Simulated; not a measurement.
**AlP (F-43m): modes against uniaxial strain along [110]**

Wanted: the shifts of the zone-centre modes of AlP (F-43m) with strain.

Calculated with an electronic-structure code; DFT PBE, scalar-relativistic, plane waves, PAW; PAW set soft_1.

Most raw output is cut from this account.

The database entry behind the starting cell differs from later determinations by our own check (0.1 to 0.3 % short, probably kX units), so it need not match the best structure at ambient conditions.

## (1) Starting point

It takes space group F-43m (No. 216, cubic). Conventional cell: a = 5.451 Å, b = 5.451 Å, c = 5.451 Å, α = 90.00°, β = 90.00°, γ = 90.00°. Nearest to Al lie 4 P at 2.36 Å. Nearest to P lie 4 Al at 2.36 Å. Farther neighbours are not listed.

As a file:

```cif
data_structure
_symmetry_space_group_name_H-M 'F-43m'
_symmetry_Int_Tables_number 216
_cell_length_a 5.4510
_cell_length_b 5.4510
_cell_length_c 5.4510
_cell_angle_alpha 90.000
_cell_angle_beta 90.000
_cell_angle_gamma 90.000
_cell_volume 161.97
loop_
_atom_site_label
_atom_site_type_symbol
_atom_site_symmetry_multiplicity
_atom_site_Wyckoff_symbol
_atom_site_fract_x
_atom_site_fract_y
_atom_site_fract_z
_atom_site_occupancy
Al1 Al 4 a 0.00000 0.00000 0.00000 1
P1 P 4 c 0.25000 0.25000 0.25000 1
```

## (2) Relaxation

The cell and atoms are relaxed, since residual forces and stress would shift the frequencies.

File input.yaml:

```yaml
crystal:
  lattice:
    - [0.0, 2.7255, 2.7255]
    - [2.7255, 0.0, 2.7255]
    - [2.7255, 2.7255, 0.0]
  atoms:
    - { symbol: Al, position: [0.0, 0.0, 0.0] }
    - { symbol: P, position: [0.75, 0.75, 0.75] }
kpoints:
  mp_grid: { grid: [8, 8, 8] }
hamiltonian:
  xc: pbe
  pseudopotentials: { kind: paw, paw: { folder: soft_1 } }
scf:
  occupations: { method: gaussian, width: 0.02 }
output:
  forces: true
  stress: true
  eigenvalues: true
  write_density: true
  write_potential: true
  elf: true
  volumetric_format: npy
relax:
  adjacent_minimum: "off"
  f_tol: 0.005
  max_steps: 80
  cell: { stress_tol: 0.05 }
```

Command:

```console
> dft run input.yaml --threads 4 --pin off --max-ram 10240MiB --backend cpu --events-out ev --progress --plain --runs-dir out
```

Run time: 1.5 s. Hardware: 4 threads of Arm Neoverse V2, shared host; peak memory 0.3 GiB; 4.9 s of CPU time.

Step by step:

```csv
step,energy less that of the first step (eV),largest force component (eV/Å),pressure (GPa),volume (Å³)
1,0.0000,0.0000,2.72,40.49
2,-0.0097,0.0000,0.69,41.42
3,-0.0104,0.0000,0.03,41.74
4*,-0.0105,0.0000,0.04,41.74
```

Relaxation steps marked * repeat the geometry before them on a plane-wave basis chosen anew for their cell, so energy and pressure can jump there.

The run keeps the 24 symmetry operations that it works with, so distortions that break them were not tested.

```
conventional cell, symmetrised  before  after  change
                         a (Å)   5.451  5.507  +1.0 %
                         b (Å)   5.451  5.507  +1.0 %
                         c (Å)   5.451  5.507  +1.0 %
              volume (Å³/atom)   20.25  20.87  +3.1 %
```

The relaxed structure:

```
Al P
1.0
     0.00000    2.75326    2.75326
     2.75326    0.00000    2.75326
     2.75326    2.75326    0.00000
Al P
1 1
Cartesian
  0.0000 0.0000 0.0000
  4.1299 4.1299 4.1299
```

Numbers from this step:

```yaml
pressure: 0.03760 GPa
gap_on_the_k_mesh: 1.631 eV
volume_per_atom: 20.87 Å³
```

ELF in the ac plane of a cell with a along [110], b along [-110] and c along [001] of the cube at fractional y = 0.000, with atoms of Al and P within 0.2 Å of it. It is the smooth field of the valence electrons, not physical close to the nuclei.

Ten even steps from '0' (0.01) to '9' (0.93), each cell a mean:
```
0024434431000244344310
1121111122111211111221
3321000012333210000123
2210000001222100000012
1000000000110000000001
0000000000000000000000
0001233100000012331000
0013676420000136764200
0136788752001367887520
0257655764102576557641
2477301686324773016863
3799401798537994017985
3799856999537998569995
0599988998205999889982
3168877883131688778831
```
Columns run along a (7.8 Å), rows up along c (5.5 Å), edges of the conventional cell, whose origin can differ from the input's. Atoms in or near the plane, at fractional coordinates: Al at (0.50, 0.00), Al at (0.00, 0.00), P at (0.75, 0.25), P at (0.25, 0.25).

Electrostatic potential energy in the ac plane of a cell with a along [110], b along [-110] and c along [001] of the cube at fractional y = 0.000, with atoms of Al and P within 0.2 Å of it. With pseudopotentials it is smooth inside the atoms' cores, unlike the true potential.

Ten even steps from '_' (-42 eV) to '@' (10 eV), each cell a mean:
```
@@##**%%@@@@@@@@##**%%@@##**%%@@@@@@@@##**%%
****##@@@@@@@@@@%%********##@@@@@@@@@@%%****
##%%%%@@@@@@@@@@@@%%####%%%%@@@@@@@@@@@@%%##
@@@@@@@@@@@@@@@@@@@@@@@@@@@@@@@@@@@@@@@@@@@@
@@@@@@@@@@@@@@@@@@@@@@@@@@@@@@@@@@@@@@@@@@@@
@@@@@@@@@@@@@@@@@@@@@@@@@@@@@@@@@@@@@@@@@@@@
@@@@@@@@@@@@@@@@@@@@@@@@@@@@@@@@@@@@@@@@@@@@
@@@@@@@@@@@@@@@@@@@@@@@@@@@@@@@@@@@@@@@@@@@@
@@@@@@@@%%####%%@@@@@@@@@@@@@@%%####%%@@@@@@
@@@@@@##--..::++%%@@@@@@@@@@##--..::++%%@@@@
@@@@%%++______::##@@@@@@@@%%++______::##@@@@
%%%%%%++______::##%%%%%%%%%%++______::##%%%%
**##%%##--..::++%%##****##%%##--..::++%%##**
##**##%%##**##%%##**####**##%%##**##%%##**##
@@%%**%%@@@@@@%%##**@@@@%%**%%@@@@@@%%##**@@
```
Columns run along a (7.8 Å; values clipped at the 3rd and 97th percentile), rows up along c (5.5 Å), edges of the conventional cell, whose origin can differ from the input's. Atoms in or near the plane, at fractional coordinates: Al at (0.50, 0.00), Al at (0.00, 0.00), P at (0.75, 0.25), P at (0.25, 0.25).

Valence density in the ac plane of a cell with a along [110], b along [-110] and c along [001] of the cube at fractional y = 0.000, with atoms of Al and P within 0.2 Å of it. It is the smooth field of the valence electrons, not physical close to the nuclei.

Ten even steps from '_' (0.02 e/Å³) to '@' (0.74 e/Å³), each cell a mean:
```
__..................____..................__
......__________............__________......
::....____________....::....____________....
....________________......________________..
____________________________________________
____________________________________________
____________________________________________
______..::::::..____________..::::::..______
____..::++****==..________..::++****==..____
____::++##%%%%**--..______::++##%%%%**--..__
__..--##**::==%%++::..__..--##**::==%%++::..
..::++@@##::++@@##--::..::++@@##::++@@##--::
::--++%%@@%%@@@@##==::::--++%%@@%%@@@@##==::
..::==****####**++--....::==****####**++--..
__..::------------::____..::------------::__
```
Columns run along a (7.8 Å), rows up along c (5.5 Å), edges of the conventional cell, whose origin can differ from the input's. Atoms in or near the plane, at fractional coordinates: Al at (0.50, 0.00), Al at (0.00, 0.00), P at (0.75, 0.25), P at (0.25, 0.25).

In this step the volume went from 20.25 to 20.87 Å³/atom.

## (3) Tight relaxation

A first tight relaxation and response on 8×8×8 k points, not shown, drew a warning on the mesh, so the tight relaxation is repeated on 12×12×12 points.

File input.yaml:

```yaml
crystal:
  lattice:
    - [0.0, 2.7535785374, 2.7535785374]
    - [2.7535785374, 0.0, 2.7535785374]
    - [2.7535785374, 2.7535785374, 0.0]
  atoms:
    - { symbol: Al, position: [0.0, 0.0, 0.0] }
    - { symbol: P, position: [0.75, 0.75, 0.75] }
kpoints:
  mp_grid: { grid: [12, 12, 12] }
hamiltonian:
  xc: pbe
  pseudopotentials: { kind: paw, paw: { folder: soft_1 } }
scf:
  occupations: { method: fixed }
output:
  forces: true
  stress: true
  eigenvalues: true
relax:
  adjacent_minimum: "off"
  f_tol: 0.001
  max_steps: 60
  cell: { stress_tol: 0.01 }
```

It took 1.5 s on 4 threads; peak memory 0.32 GiB.

Little changed from the start: no atom moved by 0.005 Å and no cell edge by 0.1 %.

This step gave:

- pressure: 0.005522 GPa
- gap on the k-mesh: 1.632 eV
- volume per atom: 20.88 Å³

The forces vanish by symmetry and the pressure is 0.006 GPa, within the tolerances set. The cell now holds 20.88 Å³/atom.

## (4) Zone-centre response at rest

The modes at rest are the reference of the series, and the response to a field gives the dielectric tensor and the Born charges.

Edit input.yaml of step 3 so:

```diff
@@ -16,9 +16,6 @@
 output:
-  forces: true
-  stress: true
   eigenvalues: true
-relax:
-  adjacent_minimum: "off"
-  f_tol: 0.001
-  max_steps: 60
-  cell: { stress_tol: 0.01 }
+phonons:
+  method: dfpt
+  dielectric: true
+  rigid_motions: translations
```

Elapsed: 14 s, on 4 threads; peak memory 0.58 GiB; 50 s of CPU time.

Numbers from this step:

```yaml
sum_rule_residual_before_enforcement: 3.17e-5 eV/Å²
miss_of_the_charge_sum_rule: 1.76e-5 e
estimated_error_of_the_dielectric_tensor: 0.02183
estimated_error_of_the_born_charges: 0.007236 e
point_group: -43m
highest_optical_mode_at_the_zone_centre_no_lo_to_term: 426.5 cm⁻¹
lowest_optical_zone_centre_mode: 426.5 cm⁻¹
mean_high_frequency_dielectric_constant: 8.119
largest_born_charge_third_of_the_trace: 2.245 e
mean_static_dielectric_constant: 10.38
top_of_the_zone_centre_spectrum_with_the_field: 482.3 cm⁻¹
```

Without the LO-TO term. Patterns of degenerate modes are one choice out of their space. The modes at Γ (shares of kinetic energy by element, %):

```
mode  frequency (cm⁻¹)  symmetry  Al %  P %
   1               0.0  acoustic    47   53
   2               0.0  acoustic    47   53
   3               0.0  acoustic    47   53
   4             426.5        T2    53   47
   5             426.5        T2    53   47
   6             426.5        T2    53   47
```

Displacements in mode 4 (426.5 cm⁻¹), the largest set to 1:
```
Al1  0.00  1.00 -0.10
P2   0.00 -0.87  0.09
```

Optical modes at the zone centre, without and with the macroscopic field of the longitudinal modes; each column is sorted by frequency, so a row need not hold one and the same mode. Modes with and without the field, by row:

```csv
rank among optical modes,no field (cm⁻¹),"q along (1, 0, 0) (cm⁻¹)"
1,426.5,426.5
2,426.5,426.5
3,426.5,482.3
```

Born charge (rows field, columns displacement) (e), principal values of the symmetric part by kind of site:

```
atom  atoms with these values    low  middle   high   mean
 Al1                        1   2.24    2.24   2.24   2.24
  P2                        1  -2.24   -2.24  -2.24  -2.24
```

In full for Al1:

```
2.24 0.00 0.00
0.00 2.24 0.00
0.00 0.00 2.24
```

High-frequency dielectric tensor:

```
8.12 0.00 0.00
0.00 8.12 0.00
0.00 0.00 8.12
```

Static dielectric tensor (ions relaxed, fixed cell):

```
10.38  0.00  0.00
 0.00 10.38  0.00
 0.00  0.00 10.38
```

Transverse modes. Infrared lines, with heights relative to the strongest:

```
position (cm⁻¹)  label  relative intensity
            426     T2                 100
```

Before it was imposed, the acoustic sum rule was missed by 3.2e-5 eV/Å² and the charge sum rule by 1.8e-5 e. Small misses are needed for a sound result but don't prove that mesh and cutoff are converged. The lowest optical mode is real, 426 cm⁻¹.

## (5) A member of the series: uniaxial strain of +4 % along [110]

The cell takes a uniaxial strain of +4 % along [110]. The strained length and the angles are held, while the rest of the cell and the atoms relax.

input.yaml, the sections that differ from step 4:

```yaml
crystal:
  lattice:
    - [0.0557829014, 2.8079387775, 2.7130575018]
    - [2.8079387775, 0.0557829014, 2.7130575018]
    - [2.863721679, 2.863721679, 0.0]
  atoms:
    - { symbol: Al, position: [-0.00215451, -0.00215451, 0.00215451] }
    - { symbol: P, position: [0.75215451, 0.75215451, 0.74784549] }
  conventional_axes: [[0, 0, 1], [1, -1, 0], [1, 1, -1]]
output:
  forces: true
  stress: true
  eigenvalues: true
relax:
  adjacent_minimum: "off"
  f_tol: 0.001
  max_steps: 60
  cell: { stress_tol: 0.01, fix: [a, angles] }
# kpoints, hamiltonian, scf: as in step 4
# phonons: removed
```

Run time: 10 s. Hardware: 4 threads; peak memory 0.47 GiB.

The steps of the relaxation:

```
step  energy less that of the first step (eV)  largest force component (eV/Å)  pressure (GPa)  volume (Å³)
   1                                   0.0000                          0.0599           -1.89        42.77
   2                                  -0.0006                          0.0183           -1.58        42.58
   3                                  -0.0006                          0.0010           -1.52        42.54
  4*                                  -0.0006                          0.0010           -1.52        42.54
```

Relaxation steps marked * repeat the geometry before them on a plane-wave basis chosen anew for their cell, so energy and pressure can jump there.

Forces are held to the 4 operations that the run works with; a distortion that breaks them can't arise in this run.

| conventional cell, symmetrised | before | after | change |
| --- | --- | --- | --- |
| a (Å) | 3.892 | 3.892 | -0.0 % |
| b (Å) | 4.050 | 4.050 | +0.0 % |
| c (Å) | 5.426 | 5.398 | -0.5 % |
| volume (Å³/atom) | 21.38 | 21.27 | -0.5 % |

Final coordinates:

```xyz
2
Lattice="0.0559 2.8078 2.6989 2.8078 0.0559 2.6989 2.8637 2.8637 0.0000" Properties=species:S:1:pos:R:3 pbc="T T T"
Al    0.0000    0.0000   -0.0153
P     4.2956    4.2956    4.0636
```

This step gave:

```
pressure          : -1.524 GPa
gap on the k-mesh : 1.345 eV
volume per atom   : 21.27 Å³
```

The largest force component left is 1.00 meV/Å.

## (6) Modes of this member: uniaxial strain of +4 % along [110]

The zone-centre modes follow for uniaxial strain of +4 % along [110].

input.yaml, the sections that differ from step 5:

```yaml
crystal:
  lattice:
    - [0.0559314865, 2.8077901924, 2.6988631995]
    - [2.8077901924, 0.0559314865, 2.6988631995]
    - [2.863721679, 2.863721679, 1.0e-10]
  atoms:
    - { symbol: Al, position: [-0.0028391423, -0.0028391423, 0.0028391423] }
    - { symbol: P, position: [0.7528391423, 0.7528391423, 0.7471608577] }
output:
  eigenvalues: true
phonons:
  method: dfpt
# kpoints, hamiltonian, scf: as in step 5
# relax: removed
```

Elapsed: 14 s, on 4 threads; peak memory 0.71 GiB; 52 s of CPU time.

This step gave:

- sum-rule residual before enforcement: 1.18e-4 eV/Å²
- point group: mm2
- highest optical mode at the zone centre (no LO-TO term): 424.9 cm⁻¹
- lowest optical zone-centre mode: 407.9 cm⁻¹

Without the LO-TO term. Patterns of degenerate modes are one choice out of their space. Modes at Γ, with each element's share of the kinetic energy:

```
mode  frequency (cm⁻¹)  symmetry  Al %  P %
   1               0.0  acoustic    47   53
   2               0.0  acoustic    47   53
   3               0.0  acoustic    47   53
   4             407.9        B2    53   47
   5             413.6        A1    53   47
   6             424.9        B1    53   47
```

Without the LO-TO term the lowest optical mode is real, 408 cm⁻¹, and the highest lies at 424.9 cm⁻¹.

## (7) Relaxation of a member: uniaxial strain of -4 % along [110]

The cell takes a uniaxial strain of -4 % along [110]. The strained length and the angles are held, while the rest of the cell and the atoms relax.

input.yaml, the sections that differ from step 6:

```yaml
crystal:
  lattice:
    - [-0.0563229986, 2.6997583944, 2.7917438664]
    - [2.6997583944, -0.0563229986, 2.7917438664]
    - [2.6434353958, 2.6434353958, 0.0]
  atoms:
    - { symbol: Al, position: [0.0022587518, 0.0022587518, -0.0022587518] }
    - { symbol: P, position: [0.7477412482, 0.7477412482, 0.7522587518] }
  conventional_axes: [[0, 0, 1], [1, -1, 0], [1, 1, -1]]
output:
  forces: true
  stress: true
  eigenvalues: true
relax:
  adjacent_minimum: "off"
  f_tol: 0.001
  max_steps: 60
  cell: { stress_tol: 0.01, fix: [a, angles] }
# kpoints, hamiltonian, scf: as in step 6
# phonons: removed
```

Wall time 9.6 s (4 threads); peak memory 0.46 GiB; 37 s of CPU time.

[end of part 1 of 2]

[Logs are printed without paths, hosts, clocks, repeated set-up lines and the standing remarks that a program may print on its own settings, such as how far it seeks lower states.]

[Hosts, paths, dates, database ids (printed as entryN), source tags and the programs' standing remarks are cut or masked in the printed files.]
